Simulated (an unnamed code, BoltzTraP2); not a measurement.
# Band extrema and thermoelectric coefficients of Li2HN

How do electrons and holes move in Li2HN? Find the band edges, their curvature and the transport coefficients against doping.

Method: DFT PBEsol+D3(BJ), scalar-relativistic, plane waves, PAW, in the unnamed code.

**1. The starting structure**

The structure is trigonal, space group R3m (No. 160). The conventional cell has a = 3.603 Å, b = 3.603 Å, c = 9.097 Å, α = 90.00°, β = 90.00°, γ = 120.00°. Nearest to Li lie 1 H at 1.76 Å and 3 N at 2.09 Å. Li has 4 N at 2.07 to 2.29 Å and 3 H at 2.08 Å nearest. Nearest to H lie 1 N at 1.03 Å and 4 Li at 1.76 to 2.08 Å. N has 1 H at 1.03 Å and 7 Li at 2.07 to 2.29 Å nearest. Farther neighbours and most contacts between anions are not listed.

As a file:

```cif
data_structure
_symmetry_space_group_name_H-M 'P 1'
_symmetry_Int_Tables_number 1
_cell_length_a 3.6773
_cell_length_b 3.6773
_cell_length_c 3.6773
_cell_angle_alpha 58.670
_cell_angle_beta 58.670
_cell_angle_gamma 58.669
_cell_volume 34.09
loop_
_atom_site_label
_atom_site_type_symbol
_atom_site_fract_x
_atom_site_fract_y
_atom_site_fract_z
_atom_site_occupancy
Li1 Li 0.71779 0.71779 0.71779 1
Li2 Li 0.25275 0.25275 0.25275 1
H3 H 0.91148 0.91148 0.91148 1
N4 N 0.02497 0.02497 0.02497 1
```

**2. A first look on a coarse mesh**

A coarse mesh with broad smearing shows cheaply whether there is a gap and how far the cell is from rest. The later settings follow from it.

The input, input.yaml:

```yaml
crystal:
  lattice:
    - [1.801551, 1.040126, 3.032341]
    - [-1.801551, 1.040126, 3.032341]
    - [0.0, -2.080252, 3.032341]
  atoms:
    - { symbol: Li, position: [0.71779, 0.71779, 0.71779] }
    - { symbol: Li, position: [0.252754, 0.252754, 0.252754] }
    - { symbol: H, position: [0.911483, 0.911483, 0.911483] }
    - { symbol: "N", position: [0.024974, 0.024974, 0.024974] }
kpoints:
  mp_grid: { grid: [6, 6, 6] }
hamiltonian:
  xc: pbesol
  dispersion: d3bj
scf:
  occupations: { method: gaussian, width: 0.1 }
output:
  forces: true
  stress: true
  eigenvalues: true
```

Run with:

```sh
$ dft run input.yaml --threads 2 --pin off --max-ram 5120MiB --backend cpu --events-out ev --progress --plain --runs-dir out
```

Numbers of over 12 decimals in the logs are rounded to 6 here.

The log of the run:

```text
Engine: dft, aarch64-unknown-linux-gnu
Pseudopotentials: kind: paw
Pseudopotential: Li, paw, valence charge 3, recommended cutoff 420 eV (normal), Li.paw
Pseudopotential: H, paw, valence charge 1, recommended cutoff 420 eV (normal), H.paw
Pseudopotential: N, paw, valence charge 5, recommended cutoff 420 eV (normal), N.paw
Functional definition: PBEsol
  exchange = pbesol_x
  correlation = pbesol_c
Crystal: 4 atoms, lattice volume = 34.093 Å³
Basis set: ecut = 420 eV, 665 PW (Γ), exchange–correlation on 50×50×50 points (8 copies of the dense FFT grid, shifted against one another)
Bands: 10, of which v1, the nominal top of the filled ones, is band 6 counted from 1 (5 counted from 0)
Symmetry: 6 space group operations
Space group: R3m (ITA 160), of the structure as read, at distance tolerance 3.2e-5 Å
k-points: 32 of 216 (time reversal used)
Non-local potential: Li, projectors of the file, l = 0: 3, l = 1: 2, l = 2: 1
Non-local potential: H, projectors of the file, l = 0: 2, l = 1: 1
Non-local potential: N, projectors of the file, l = 0: 2, l = 1: 2, l = 2: 1
PAW form: soft (Blöchl's): semilocal exchange-correlation on the pseudo side does not see the compensation charge
PAW frozen core: N, regenerated for the run's functional, and the local potential with it (the file was generated under x = pbe(κ = 0.804, μ = 0.219515), c = pbe(β = 0.066725))
PAW one-centre angular grid: Li, 110 points (default); XC on 64 Gauss nodes
PAW one-centre angular grid: H, 110 points (default); XC on 64 Gauss nodes
PAW one-centre angular grid: N, 110 points (default); XC on 64 Gauss nodes
Initial density: superposition of atomic densities (neutral atoms: chi_scale 0, normalization atom), corrected by the library's trained network
Initial wavefunctions: pseudopotential atomic-orbital guess
Functional: x = pbesol(κ = 0.804, μ = 0.123457), c = pbesol(β = 0.046)
SCF iter   1: F=—  HF=-802.524189 eV  |F-HF|=—  |Δ(HF+E_count)|=         —  Δρ=8.75e-3  dr2=2.68e-2  ethr=1.77e-3  ⟨swp⟩=4.4  Hψ=1778  notcnv=0
preconditioner: auto → none  [insulator: Δε(μ)=2.344 eV  Ē_g=12.583 eV  σ=0.100 eV  W_gap=1.00  n_scr=8 (ndim 8)  ℏωp=18.0 eV  f_vac=0.000  D(μ)=0.00/eV (n_scr^D=0)  ε∞_Penn≈3.0]
SCF iter   2: F=—  HF=-802.517495 eV  |F-HF|=—  |Δ(HF+E_count)|=   6.69e-3  Δρ=3.28e-3  dr2=3.71e-3  ethr=2.23e-4  ⟨swp⟩=1.0  Hψ=576  notcnv=0
SCF iter   3: F=—  HF=-802.516559 eV  |F-HF|=—  |Δ(HF+E_count)|=   9.36e-4  Δρ=3.93e-4  dr2=2.68e-5  ethr=3.10e-5  ⟨swp⟩=2.4  Hψ=441  notcnv=0
SCF iter   4: F=—  HF=-802.516556 eV  |F-HF|=—  |Δ(HF+E_count)|=   3.32e-6  Δρ=4.90e-5  dr2=4.54e-7  ethr=2.23e-7  ⟨swp⟩=2.3  Hψ=460  notcnv=0
iter 5 did not close the SCF: its close was put off for the readings that it lacked (scf_convergence_deferred on its scf_iter line)
SCF iter   5: F=-802.516556 eV  HF=-802.516556 eV  |F-HF|=1.49e-9  |Δ(HF+E_count)|=   2.42e-7  Δρ=6.50e-6  dr2=7.66e-9  ethr=3.79e-9  ⟨swp⟩=2.6  Hψ=486  notcnv=0
SCF iter   6: F=-802.516556 eV  HF=-802.516556 eV  |F-HF|=1.26e-10  |Δ(HF+E_count)|=   2.93e-9  Δρ=1.14e-6  dr2=2.68e-10  ethr=6.39e-11  ⟨swp⟩=2.1  Hψ=1010  notcnv=0
SCF 1 converged in 6 iterations: F = -802.516556 eV  dr2 = 2.68e-10
  greatest PAW one-centre occupation: 1.000 electrons in one spin orbital (limit 2), on the Li atom at site 0 (counted from 0), in its partial waves of l = 0
SCF converged after 6 iterations
Free energy (F): -802.516556 eV
Harris-Foulkes:  -802.516556 eV  (|F-HF|=1.26e-10)
Internal energy: -802.516556 eV  (E = F + TS)
E sigma→0 (E₀):  -802.516556 eV
Fermi energy:    3.920785 eV
--- Per-component energies (eV) ---
  E_band       = -184.503525
  E_kinetic    = 188.972009
  E_local      = -493.015782  (includes V_loc(G=0)·N_el)
  E_nonlocal   = -18.924798
  E_hartree    = 148.799039
  E_xc         = -90.472957
  E_vxc        = -116.221402  (∫ρ·V_xc dr)
  E_paw        = -161.992184  (= ΣΔE_a)
  E_vpaw       = -42.910246  (= ΣTr[D̂ρ^β])
  E_aug_tail   = -0.001282  (compensation charges beyond the density's cutoff)
  E_ewald      = -375.303071
  E_disp       = -0.605628  (pairwise vdW)
  E_core_change = 0.028099  (= ΣΔE_core)
  E_smearing   = -0.000000  (= −TS)
  E_closure    = 0.000000  (closes the sum)
  Σ components = -802.516556   (vs F -802.516556, Δ=0.00e0)
--- Forces (eV/Å), atoms counted from 1 ---
  atom   1  Li     0.00000000    -0.00000000    -0.06441584
  atom   2  Li    -0.00000000     0.00000000    -0.01995439
  atom   3  H      0.00000000    -0.00000000    -0.00769601
  atom   4  N      0.00000000    -0.00000000     0.09207385
  max |Σ_I F_I| component: 7.61e-6 eV/Å
--- Stress (GPa, compression-positive) ---
       -4.927682      -0.000000      -0.000000
        0.000000      -4.927682       0.000000
       -0.000000       0.000000      -4.563276
  P = ⅓ Tr σ = -4.8062 GPa (-48.062 kbar)
--- Band table (eV; the first three rows and the last of 32) ---
  k-point 0: bands = ["-41.4031", "-40.8815", "-11.3934", "-0.6288", "2.7140", "2.7140", "5.1247", "9.4800", "11.1169", "11.1169"]
  k-point 1: bands = ["-41.3997", "-40.8831", "-11.3262", "-0.8184", "1.8708", "2.5651", "5.8368", "9.5631", "11.3992", "11.4414"]
  k-point 2: bands = ["-41.3926", "-40.8864", "-11.1823", "-1.2668", "0.8364", "2.3023", "6.8773", "9.6929", "11.1539", "11.4087"]
  k-point 31: bands = ["-41.3928", "-40.8859", "-10.9558", "-3.2005", "2.2876", "2.2876", "8.3497", "9.9243", "11.1715", "11.1715"]
```

Wall time 0.67 s (2 threads of Arm Neoverse V2, shared host); peak memory 0.27 GiB; 1.2 s of CPU time.

Numbers from this step:

```
free energy                         : -802.5166 eV
pressure                            : -4.806 GPa
energy per atom                     : -200.6291 eV
volume per atom                     : 8.523 Å³
VBM k                               : 0, 0, 0
CBM k                               : 0, 0, 0
gap on the ground-state mesh        : 2.411 eV
direct gap on the ground-state mesh : 2.411 eV
```

Force by atom:

```tsv
atom	x (eV/Å)	y (eV/Å)	z (eV/Å)	size
Li1	0.0000	0.0000	-0.0644	0.0644
Li2	0.0000	0.0000	-0.0200	0.0200
H3	0.0000	0.0000	-0.0077	0.0077
N4	0.0000	0.0000	0.0921	0.0921
```

The cell starts stretched (-4.8 GPa), and the mesh shows a gap of 2.41 eV.

**3. Relaxation**

Band edges move by tens of meV for each per cent of volume, so cell and ions are relaxed before anything is read from the bands.

input.yaml, the sections that differ from step 2:

```yaml
kpoints:
  mp_grid: { grid: [9, 9, 9] }
scf:
  occupations: { method: gaussian, width: 0.02 }
relax:
  adjacent_minimum: "off"
  f_tol: 0.005
  max_steps: 80
  cell: { stress_tol: 0.05 }
# crystal, hamiltonian, output: as in step 2
```

The log of the run:

```text
[...]
Crystal: 4 atoms, lattice volume = 34.093 Å³
Basis set: ecut = 420 eV, 665 PW (Γ), exchange–correlation on 50×50×50 points (8 copies of the dense FFT grid, shifted against one another)
Bands: 10, of which v1, the nominal top of the filled ones, is band 6 counted from 1 (5 counted from 0)
Symmetry: 6 space group operations
[...]
k-points: 85 of 729 (time reversal used)
[...]
SCF iter   1: F=—  HF=-802.524468 eV  |F-HF|=—  |Δ(HF+E_count)|=         —  Δρ=8.75e-3  dr2=2.68e-2  ethr=1.77e-3  ⟨swp⟩=5.0  Hψ=4807  notcnv=0
[...]
SCF iter   6: F=-802.516804 eV  HF=-802.516804 eV  |F-HF|=4.40e-11  |Δ(HF+E_count)|=   3.78e-9  Δρ=1.04e-6  dr2=2.45e-10  ethr=5.42e-11  ⟨swp⟩=2.0  Hψ=2624  notcnv=0
SCF 1 converged in 6 iterations: F = -802.516804 eV  dr2 = 2.45e-10
[...]
relax step   1: F+E_penalty+E_count = -802.51680395 eV  Δ(F+E_penalty+E_count) = +0.000e0 eV  max|allowed force component| = 9.240e-2 eV/Å  Δτ_max = 0.0000 Å  P = -4.808 GPa  Ω = 34.093 Å³  (6 SCF iters, dr2 threshold 1.00e-7 eV, accepted)
Crystal: 4 atoms, lattice volume = 32.714 Å³
Basis set: ecut = 420 eV, 621 PW (Γ), exchange–correlation on 50×50×50 points (8 copies of the dense FFT grid, shifted against one another)
[...]
iter 1 solved again at ethr=3.76e-5 eV; its pass at ethr=3.10e-3 eV (dr2=4.51e-3 eV) is discarded
[...]
SCF iter   6: F=-802.553887 eV  HF=-802.553887 eV  |F-HF|=3.81e-11  |Δ(HF+E_count)|=   2.23e-9  Δρ=5.38e-7  dr2=2.98e-11  ethr=1.88e-11  ⟨swp⟩=1.1  Hψ=2311  notcnv=0
SCF 2 converged in 6 iterations: F = -802.553887 eV  dr2 = 2.98e-11
relax step   2: F+E_penalty+E_count = -802.55388689 eV  Δ(F+E_penalty+E_count) = -3.708e-2 eV  max|allowed force component| = 4.068e-2 eV/Å  Δτ_max = 0.0064 Å  P = -2.845 GPa  Ω = 32.714 Å³  energy of the carried Pulay correction = +3.261e-3 eV  (6 SCF iters, dr2 threshold 4.00e-7 eV, accepted)
Crystal: 4 atoms, lattice volume = 30.880 Å³
Basis set: ecut = 420 eV, 609 PW (Γ), exchange–correlation on 50×50×50 points (8 copies of the dense FFT grid, shifted against one another)
[...]
SCF iter   6: F=-802.573750 eV  HF=-802.573750 eV  |F-HF|=6.29e-11  |Δ(HF+E_count)|=   2.27e-9  Δρ=7.07e-7  dr2=4.86e-11  ethr=3.25e-11  ⟨swp⟩=1.4  Hψ=2369  notcnv=0
SCF 3 converged in 6 iterations: F = -802.573750 eV  dr2 = 4.86e-11
relax step   3: F+E_penalty+E_count = -802.57374973 eV  Δ(F+E_penalty+E_count) = -1.986e-2 eV  max|allowed force component| = 1.020e-2 eV/Å  Δτ_max = 0.0132 Å  P = +0.403 GPa  Ω = 30.880 Å³  energy of the carried Pulay correction = +7.813e-3 eV  (6 SCF iters, dr2 threshold 4.00e-7 eV, accepted)
[...]
relax step   4: F+E_penalty+E_count = -802.57202125 eV  Δ(F+E_penalty+E_count) = +1.728e-3 eV  max|allowed force component| = 2.416e-1 eV/Å  Δτ_max = 0.0191 Å  P = +0.036 GPa  Ω = 30.914 Å³  energy of the carried Pulay correction = +7.724e-3 eV  (6 SCF iters, dr2 threshold 4.00e-7 eV, rejected (line search))
[...]
relax step   5: F+E_penalty+E_count = -802.57352732 eV  Δ(F+E_penalty+E_count) = +2.224e-4 eV  max|allowed force component| = 3.294e-3 eV/Å  Δτ_max = 0.0023 Å  P = -0.010 GPa  Ω = 31.069 Å³  energy of the carried Pulay correction = +7.332e-3 eV  (6 SCF iters, accepted)
[...]
relax step   6: F+E_penalty+E_count = -802.56868373 eV  Δ(F+E_penalty+E_count) = +4.844e-3 eV  max|allowed force component| = 1.410e-3 eV/Å  Δτ_max = 0.0000 Å  P = -0.243 GPa  Ω = 31.069 Å³  stress off target by 3.04e-1 GPa  SCF on the basis re-selected at this cell (its energy is not comparable with the rows above)  (6 SCF iters)
[...]
relax step   7: F+E_penalty+E_count = -802.56908479 eV  Δ(F+E_penalty+E_count) = -4.011e-4 eV  max|allowed force component| = 4.960e-3 eV/Å  Δτ_max = 0.0016 Å  P = -0.009 GPa  Ω = 30.944 Å³  energy of the carried Pulay correction = +2.960e-4 eV  (6 SCF iters, dr2 threshold 2.32e-7 eV, accepted)
[...]
relax step   8: F+E_penalty+E_count = -802.56875384 eV  Δ(F+E_penalty+E_count) = +3.309e-4 eV  max|allowed force component| = 4.693e-3 eV/Å  Δτ_max = 0.0000 Å  P = -0.017 GPa  Ω = 30.944 Å³  stress off target by 5.03e-2 GPa  SCF on the basis re-selected at this cell (its energy is not comparable with the rows above)  (8 SCF iters)
[...]
relax step   9: F+E_penalty+E_count = -802.56876379 eV  Δ(F+E_penalty+E_count) = -9.953e-6 eV  max|allowed force component| = 1.413e-3 eV/Å  Δτ_max = 0.0004 Å  P = -0.001 GPa  Ω = 30.939 Å³  energy of the carried Pulay correction = +9.225e-6 eV  (6 SCF iters, dr2 threshold 6.32e-9 eV, accepted)
[...]
SCF iter   8: F=-802.568742 eV  HF=-802.568742 eV  |F-HF|=0.00e0  |Δ(HF+E_count)|=  2.27e-13  Δρ=7.72e-9  dr2=1.04e-14  ethr=1.00e-12  ⟨swp⟩=2.0  Hψ=2130  notcnv=0
SCF 10 converged in 8 iterations: F = -802.568742 eV  dr2 = 1.04e-14
relax step  10: F+E_penalty+E_count = -802.56874249 eV  Δ(F+E_penalty+E_count) = +2.130e-5 eV  max|allowed force component| = 1.413e-3 eV/Å  Δτ_max = 0.0000 Å  P = -0.001 GPa  Ω = 30.939 Å³  stress off target by 5.17e-3 GPa  SCF on the basis re-selected at this cell (its energy is not comparable with the rows above)  (8 SCF iters)
[...]
SCF converged after 8 iterations
Free energy (F): -802.568742 eV
[...]
Internal energy: -802.568742 eV  (E = F + TS)
E sigma→0 (E₀):  -802.568742 eV
Fermi energy:    4.754720 eV
[...]
--- Forces (eV/Å), atoms counted from 1 ---
  atom   1  Li    -0.00000000     0.00000000    -0.00001459
  atom   2  Li    -0.00000000    -0.00000000     0.00141267
  atom   3  H     -0.00000000     0.00000000    -0.00012541
  atom   4  N     -0.00000000     0.00000000    -0.00127205
  max |Σ_I F_I| component: 6.14e-7 eV/Å
--- Stress (GPa, compression-positive) ---
       -0.004044       0.000000      -0.000000
        0.000000      -0.004044      -0.000000
       -0.000000      -0.000000       0.005168
  P = ⅓ Tr σ = -0.0010 GPa (-0.010 kbar)
--- Band table (eV; the first three rows and the last of 85) ---
[...]
--- Relaxed structure (7 steps of the walk, 6 accepted, 3 SCFs on fresh bases) ---
  F+E_penalty+E_count = -802.56874249 eV   max|allowed force component| = 1.413e-3 eV/Å   (the final SCF, on the basis selected at the relaxed cell)
  cell:  # Å, volume = 30.9386 Å³
    - [1.749254, 1.009932, 2.918801]
    - [-1.749254, 1.009932, 2.918801]
    - [0, -2.019864, 2.918801]
  atoms:
    - { symbol: Li, position: [0.716038, 0.716038, 0.716038] }
    - { symbol: Li, position: [0.255005, 0.255005, 0.255005] }
    - { symbol: H, position: [0.909278, 0.909278, 0.909278] }
    - { symbol: N, position: [0.026681, 0.026681, 0.026681] }
```

Run time: 16 s. Hardware: 2 threads; peak memory 0.35 GiB; 32 s of CPU time.

The steps of the relaxation:

```tsv
step	energy less that of the first step (eV)	largest force component (eV/Å)	pressure (GPa)	volume (Å³)
1	0.0000	0.0924	-4.81	34.09
2	-0.0371	0.0407	-2.84	32.71
3	-0.0569	0.0102	0.40	30.88
4	-0.0552	0.2416	0.04	30.91
5	-0.0567	0.0033	-0.01	31.07
6*	-0.0519	0.0014	-0.24	31.07
7	-0.0523	0.0050	-0.01	30.94
8*	-0.0520	0.0047	-0.02	30.94
9	-0.0520	0.0014	0.00	30.94
10*	-0.0519	0.0014	0.00	30.94
```

Relaxation steps marked * repeat the geometry before them on a plane-wave basis chosen anew for their cell, so energy and pressure can jump there. Relaxation step 4 was tried and not accepted.

Forces are held to the 6 operations that the run works with; a distortion that breaks them can't arise in this run.

```tsv
conventional cell, symmetrised	before	after	change
a (Å)	3.603	3.499	-2.9 %
b (Å)	3.603	3.499	-2.9 %
c (Å)	9.097	8.756	-3.7 %
volume (Å³/atom)	8.52	7.73	-9.3 %
```

The atoms that moved most (Å, as changes of fractional coordinates times the final cell):

```tsv
atom	dx	dy	dz	length
Li2	0.000	0.000	0.020	0.020
H3	0.000	0.000	-0.019	0.019
Li1	0.000	0.000	-0.015	0.015
N4	0.000	0.000	0.015	0.015
```

The relaxed structure:

```
Li H N
1.0
     1.74925    1.00993    2.91880
    -1.74925    1.00993    2.91880
     0.00000   -2.01986    2.91880
Li H N
2 1 1
Direct
  0.71604 0.71604 0.71604
  0.25500 0.25500 0.25500
  0.90928 0.90928 0.90928
  0.02668 0.02668 0.02668
```

This step gave:

* free energy: -802.5687 eV
* pressure: -9.74e-4 GPa
* energy per atom: -200.6422 eV
* volume per atom: 7.735 Å³
* gap on the ground-state mesh: 2.886 eV
* direct gap on the ground-state mesh: 2.886 eV

The relaxation ends with a largest force component of 0.0014 eV/Å and a pressure of 0.00 GPa.

**4. Relaxing the structure**

This relaxation starts from the cell in which the run before ended, with a plane-wave basis chosen for that cell.

input.yaml, the sections that differ from step 3:

```yaml
crystal:
  lattice:
    - [1.7492538165, 1.0099321618, 2.9188007194]
    - [-1.7492538165, 1.0099321618, 2.9188007194]
    - [0.0, -2.0198643237, 2.9188007194]
  atoms:
    - { symbol: Li, position: [0.7160377414, 0.7160377414, 0.7160377414] }
    - { symbol: Li, position: [0.2550046897, 0.2550046897, 0.2550046897] }
    - { symbol: H, position: [0.9092780405, 0.9092780405, 0.9092780405] }
    - { symbol: "N", position: [0.0266805284, 0.0266805284, 0.0266805284] }
output:
  forces: true
  stress: true
  eigenvalues: true
  write_density: true
  write_potential: true
  elf: true
  volumetric_format: npy
# kpoints, hamiltonian, scf, relax: as in step 3
```

The log of the run:

```text
[...]
Crystal: 4 atoms, lattice volume = 30.939 Å³
Basis set: ecut = 420 eV, 609 PW (Γ), exchange–correlation on 48×48×48 points (8 copies of the dense FFT grid, shifted against one another)
Bands: 10, of which v1, the nominal top of the filled ones, is band 6 counted from 1 (5 counted from 0)
Symmetry: 6 space group operations
[...]
k-points: 85 of 729 (time reversal used)
[...]
cell:  # Å, volume = 30.9386 Å³
    - [1.749254, 1.009932, 2.918801]
    - [-1.749254, 1.009932, 2.918801]
    - [0.0, -2.019864, 2.918801]
  atoms:
    - { symbol: Li, position: [0.716038, 0.716038, 0.7160377414] }
    - { symbol: Li, position: [0.2550046897, 0.2550046897, 0.2550046897] }
    - { symbol: H, position: [0.909278, 0.909278, 0.9092780405] }
    - { symbol: N, position: [0.0266805284, 0.0266805284, 0.026681] }
[key lines of the parts left out:]
SCF converged after 8 iterations
Free energy (F): -802.568742 eV
Fermi energy:    4.754720 eV
P = ⅓ Tr σ = -0.0010 GPa (-0.010 kbar)
```

Run time: 3.3 s. Hardware: 2 threads; peak memory 0.33 GiB; 6.2 s of CPU time.

Little changed from the start: no atom moved by 0.005 Å and no cell edge by 0.1 %.

**5. Tight relaxation**

The runs that follow take small differences, which need a base closer to rest than an ordinary relaxation gives.

input.yaml, the sections that differ from step 4:

```yaml
scf:
  occupations: { method: fixed }
output:
  forces: true
  stress: true
  eigenvalues: true
relax:
  adjacent_minimum: "off"
  f_tol: 0.001
  max_steps: 60
  cell: { stress_tol: 0.01 }
# crystal, kpoints, hamiltonian: as in step 4
```

The log of the run:

```text
[...]
Crystal: 4 atoms, lattice volume = 30.939 Å³
Basis set: ecut = 420 eV, 609 PW (Γ), exchange–correlation on 48×48×48 points (8 copies of the dense FFT grid, shifted against one another)
Bands: 10, of which v1, the nominal top of the filled ones, is band 6 counted from 1 (5 counted from 0)
Symmetry: 6 space group operations
[...]
k-points: 85 of 729 (time reversal used)
[...]
--- Relaxed structure (4 steps of the walk, 4 accepted, 2 SCFs on fresh bases) ---
[...]
cell:  # Å, volume = 30.9403 Å³
    - [1.749226, 1.009916, 2.919053]
    - [-1.749226, 1.009916, 2.919053]
    - [0, -2.019832, 2.919053]
  atoms:
    - { symbol: Li, position: [0.716041, 0.716041, 0.716041] }
    - { symbol: Li, position: [0.255037, 0.255037, 0.255037] }
    - { symbol: H, position: [0.909265, 0.909265, 0.909265] }
    - { symbol: N, position: [0.026658, 0.026658, 0.026658] }
[key lines of the parts left out:]
SCF converged after 5 iterations
Free energy (F): -802.568754 eV
Fermi energy:    3.311299 eV
P = ⅓ Tr σ = -0.0050 GPa (-0.050 kbar)
```

The job ended after 8.6 s (2 threads; peak memory 0.33 GiB).

Little changed from the start: no atom moved by 0.005 Å and no cell edge by 0.1 %.

Numbers from this step:

- free energy: -802.5688 eV
- pressure: -0.005037 GPa
- gap on the ground-state mesh: 2.885 eV
- direct gap on the ground-state mesh: 2.885 eV

[end of part 1 of 3]

[Launcher and loader lines and one remark on files are left out of these logs.]

[Logs are printed without paths, hosts, clocks, repeated set-up lines and the standing remarks that a program may print on its own settings, such as how far it seeks lower states.]

[Hosts, paths, dates, database ids (printed as entryN), source tags and the programs' standing remarks are cut or masked in the printed files.]
